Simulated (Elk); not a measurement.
# Which kernel shows the exciton? All-electron spectra of K2S (Fm-3m), part 2 of 2

Can a cheap TDDFT kernel stand in for the Bethe-Salpeter equation in K2S (Fm-3m)?

Elk 11.2.3 (patched build); PBE with a scissors shift, linear response and BSE, all-electron APW+lo. Known limits of the many-body steps: not at the basis limit; coarse k mesh; bindings not settled in the k mesh.

So far. Step 8 (Adiabatic LDA kernel): ε(0) = 2.67, tallest peak 5.72 at 7.97 eV. Step 10 (BSE): ε(0) = 2.56, tallest peak 6.68 at 3.81 eV; lowest state 3.814 eV.

**11. BSE, triplet (no exchange term)**

Level of this step: Bethe-Salpeter equation on PBE with a scissors shift, all-electron APW+lo (Elk).

Input file elk.in:

```
tasks
  185
  186
  187

xctype
  20

rgkmax
  8.5

gmaxvr
  18.0

lmaxapw
  10

lmaxo
  8

nxlo
  2

lorbcnd
  .true.

autolinengy
  .true.

tshift
  .false.

ngridk
  2 2 2

vkloff
  0.05 0.15 0.25

nempty
  10

swidth
  0.00551

scissor
  0.09286

gmaxrf
  2.5

wplot
  282 100 0
  0.0 0.5192

optcomp
  1 1
  2 2
  3 3

nvbse
  4

ncbse
  4

hxbse
  .false.

sppath
  './'

avec
  -0.0000000000 6.9834828936 6.9834828936
  6.9834828936 -0.0000000000 6.9834828936
  6.9834828936 6.9834828936 -0.0000000000

atoms
  2
  'K.in'
  2
  0.2500000000 0.2500000000 0.2500000000
  0.7500000000 0.7500000000 0.7500000000
  'S.in'
  1
  0.0000000000 0.0000000000 0.0000000000
```

Run with:

```
OMP_NUM_THREADS=4 elk > log
```

Numbers of over 12 decimals in the logs are rounded to 6 here.

Log:

```text
┌─────────────────────────────────┐
│ Elk code version 11.2.3 started │
└─────────────────────────────────┘

Info(readinput): the functional depends on the density's gradient
 muffin-tin radial points multiplied by    2.00000
 (not where nrmtscf is given)

┌────────────────────┐
│ Current task : 185 │
└────────────────────┘

Info(writehmlbse): setting up BSE Hamiltonian matrix
Info(hmldbse): 1 of 8 k-points
Info(hmldbse): 2 of 8 k-points
[... further progress lines ...]

Info(writehmlbse): BSE Hamiltonian matrix written to HMLBSE.OUT

┌────────────────────┐
│ Current task : 186 │
└────────────────────┘
Info(writeevbse): diagonalising the BSE Hamiltonian matrix

Info(writeevbse):
 BSE eigenvectors and eigenvalues written to EVBSE.OUT
 BSE eigenvalues written to EIGVAL_BSE.OUT

┌────────────────────┐
│ Current task : 187 │
└────────────────────┘

Info(dielectric_bse):
 dielectric tensor written to EPSILON_BSE_ij.OUT
 for components
  i = 1, j = 1
  i = 2, j = 2
  i = 3, j = 3

┌──────────────────┐
│ Elk code stopped │
└──────────────────┘
```

It took 3.8 s on 4 threads of Arm Neoverse V1, shared host; peak memory 0.26 GiB; 12 s of CPU time.

The lowest triplet lies at 3.708 eV; without spin-orbit coupling triplets are dark, so no spectrum is read.

**12. BSE, no direct term**

Changes to elk.in since step 11:

```diff
@@ -65,3 +65,3 @@
 
-hxbse
+hdbse
   .false.
```

Run with:

```
OMP_NUM_THREADS=4 elk > log
```

Log:

```text
┌─────────────────────────────────┐
│ Elk code version 11.2.3 started │
└─────────────────────────────────┘

Info(readinput): the functional depends on the density's gradient
 muffin-tin radial points multiplied by    2.00000
 (not where nrmtscf is given)

┌────────────────────┐
│ Current task : 185 │
└────────────────────┘

Info(writehmlbse): setting up BSE Hamiltonian matrix
Info(hmlxbse): 1 of 8 k-points
Info(hmlxbse): 2 of 8 k-points
[... further progress lines ...]

Info(writehmlbse): BSE Hamiltonian matrix written to HMLBSE.OUT

┌────────────────────┐
│ Current task : 186 │
└────────────────────┘
Info(writeevbse): diagonalising the BSE Hamiltonian matrix

Info(writeevbse):
 BSE eigenvectors and eigenvalues written to EVBSE.OUT
 BSE eigenvalues written to EIGVAL_BSE.OUT

┌────────────────────┐
│ Current task : 187 │
└────────────────────┘

Info(dielectric_bse):
 dielectric tensor written to EPSILON_BSE_ij.OUT
 for components
  i = 1, j = 1
  i = 2, j = 2
  i = 3, j = 3

┌──────────────────┐
│ Elk code stopped │
└──────────────────┘
```

Elapsed: 2.1 s, on 4 threads; peak memory 0.27 GiB; 6.2 s of CPU time.

ε(0) = 2.08, tallest peak 6.21 at 9.37 eV; lowest state 5.410 eV.

**13. BSE, fewer transitions**

Changes to elk.in since step 12:

```diff
@@ -60,9 +60,6 @@
 nvbse
-  4
+  3
 
 ncbse
-  4
-
-hdbse
-  .false.
+  3
```

Run with:

```
OMP_NUM_THREADS=4 elk > log
```

Log:

```text
┌─────────────────────────────────┐
│ Elk code version 11.2.3 started │
└─────────────────────────────────┘

Info(readinput): the functional depends on the density's gradient
 muffin-tin radial points multiplied by    2.00000
 (not where nrmtscf is given)

┌────────────────────┐
│ Current task : 185 │
└────────────────────┘

Info(writehmlbse): setting up BSE Hamiltonian matrix
Info(hmlxbse): 1 of 8 k-points
Info(hmlxbse): 2 of 8 k-points
[... further progress lines ...]

Info(writehmlbse): BSE Hamiltonian matrix written to HMLBSE.OUT

┌────────────────────┐
│ Current task : 186 │
└────────────────────┘
Info(writeevbse): diagonalising the BSE Hamiltonian matrix

Info(writeevbse):
 BSE eigenvectors and eigenvalues written to EVBSE.OUT
 BSE eigenvalues written to EIGVAL_BSE.OUT

┌────────────────────┐
│ Current task : 187 │
└────────────────────┘

Info(dielectric_bse):
 dielectric tensor written to EPSILON_BSE_ij.OUT
 for components
  i = 1, j = 1
  i = 2, j = 2
  i = 3, j = 3

┌──────────────────┐
│ Elk code stopped │
└──────────────────┘
```

Elapsed: 3.4 s, on 4 threads; peak memory 0.26 GiB.

ε(0) = 2.47, tallest peak 6.58 at 3.81 eV; lowest state 3.816 eV.

**14. BSE, beyond Tamm-Dancoff**

Changes to elk.in since step 13:

```diff
@@ -60,6 +60,9 @@
 nvbse
-  3
+  4
 
 ncbse
-  3
+  4
+
+bsefull
+  .true.
```

Run with:

```
OMP_NUM_THREADS=4 elk > log
```

Log:

```text
┌─────────────────────────────────┐
│ Elk code version 11.2.3 started │
└─────────────────────────────────┘

Info(readinput): the functional depends on the density's gradient
 muffin-tin radial points multiplied by    2.00000
 (not where nrmtscf is given)

┌────────────────────┐
│ Current task : 185 │
└────────────────────┘

Info(writehmlbse): setting up BSE Hamiltonian matrix
Info(hmlxbse): 1 of 8 k-points
Info(hmlxbse): 2 of 8 k-points
[... further progress lines ...]

Info(writehmlbse): BSE Hamiltonian matrix written to HMLBSE.OUT

┌────────────────────┐
│ Current task : 186 │
└────────────────────┘
Info(writeevbse): diagonalising the BSE Hamiltonian matrix

Info(writeevbse):
 BSE eigenvectors and eigenvalues written to EVBSE.OUT
 BSE eigenvalues written to EIGVAL_BSE.OUT

┌────────────────────┐
│ Current task : 187 │
└────────────────────┘

Info(dielectric_bse):
 dielectric tensor written to EPSILON_BSE_ij.OUT
 for components
  i = 1, j = 1
  i = 2, j = 2
  i = 3, j = 3

┌──────────────────┐
│ Elk code stopped │
└──────────────────┘
```

Wall time 6.3 s (4 threads); peak memory 0.27 GiB; 23 s of CPU time.

ε(0) = 2.57, tallest peak 6.74 at 3.81 eV; lowest state 3.813 eV.

**15. BSE, another G cutoff than the screening file's**

Changes to elk.in since step 14:

```diff
@@ -48,3 +48,3 @@
 gmaxrf
-  2.5
+  3.5
 
@@ -64,5 +64,2 @@
   4
-
-bsefull
-  .true.
```

Run with:

```
OMP_NUM_THREADS=4 elk > log
```

Log:

```text
┌─────────────────────────────────┐
│ Elk code version 11.2.3 started │
└─────────────────────────────────┘

Info(readinput): the functional depends on the density's gradient
 muffin-tin radial points multiplied by    2.00000
 (not where nrmtscf is given)

┌────────────────────┐
│ Current task : 185 │
└────────────────────┘

Info(writehmlbse): setting up BSE Hamiltonian matrix
Info(hmlxbse): 1 of 8 k-points
Info(hmlxbse): 2 of 8 k-points
[... further progress lines ...]

Error(getcfgq): the file is not of this copy's label : EPSINV.OUT
 make it anew with this program
```

Elapsed: 1.6 s, on 4 threads; peak memory 0.27 GiB.

The run stopped with an error after 1.6 s.

The program's words: Error(getcfgq): the file is not of this copy's label : EPSINV.OUT make it anew with this program

The fault put into this input: another G cutoff than the screening file's.

**16. The spectra together**

All on the shifted 2×2×2 mesh, broadened by 0.15 eV. Times are wall times on 4 threads of Arm Neoverse V1, shared host, good to a factor of about two. BSE times leave out the screening step.

| level | ε(0) | tallest peak (eV) | height | lowest state (eV) | binding (eV) | time |
| --- | --- | --- | --- | --- | --- | --- |
| independent particles | 2.95 | 7.92 | 8.29 | - | - | 1.4 s |
| RPA with local fields | 2.54 | 8.02 | 5.39 | - | - | 3.5 s |
| bootstrap kernel | 2.97 | 5.21 | 7.70 | - | - | 4.7 s |
| adiabatic LDA kernel | 2.67 | 7.97 | 5.72 | - | - | 7.7 s |
| BSE | 2.56 | 3.81 | 6.68 | 3.814 | 1.546 | 4.4 s |
| BSE, triplet (no exchange term) | - | - | - | 3.708 | 1.651 | 3.8 s |
| BSE, no direct term | 2.08 | 9.37 | 6.21 | 5.410 | -0.051 | 2.1 s |
| BSE, fewer transitions | 2.47 | 3.81 | 6.58 | 3.816 | 1.543 | 3.4 s |
| BSE, beyond Tamm-Dancoff | 2.57 | 3.81 | 6.74 | 3.813 | 1.547 | 6.3 s |

**17. Summary of results**

```yaml
pbe_gap: 2.40 eV
tb09_gap: 4.98 eV (loop not fully converged; the shift rests on it)
lowest_exciton_bse: 3.81 eV (not settled in the k mesh)
kernel_nearest_to_bse: bootstrap kernel
```

**Reading.** Judged by the weight under ε₂ up to 1 eV above the direct gap, bootstrap kernel comes nearest to BSE (56 % of it); the others hold 37 % (independent particles), 33 % (adiabatic LDA kernel) and 29 % (RPA with local fields). BSE puts the lowest exciton at 3.81 eV, 1.55 eV under the least direct gap on this mesh; one mesh cell's Coulomb term is 1.73 eV, so the binding is not shown settled. Local fields lower ε(0) from 2.95 to 2.54. BSE gives 2.56 from its narrow window of bands, against 2.08 without the direct term. The variant «triplet (no exchange term)» moves the lowest state by −0.106 eV. The variant «no direct term» moves the lowest state by +1.596 eV. The variant «fewer transitions» moves the lowest state by +0.003 eV. The variant «beyond Tamm-Dancoff» moves the lowest state by under 1 meV. The mesh is coarse, so peak shapes are jagged and only trends between levels carry over. The shifted mesh breaks the symmetry, so axes that should agree can differ.

[Paths, hosts, dates, memory and timing lines, banners, echoed tables and standing remarks are left out of the program output.]

[Logs are printed without paths, hosts, clocks, repeated set-up lines and the standing remarks that a program may print on its own settings, such as how far it seeks lower states.]

[Runs of the session that timed out or met a known fault of the program may be left out.]

[Hosts, paths, dates, database ids (printed as entryN), source tags and the programs' standing remarks are cut or masked in the printed files.]
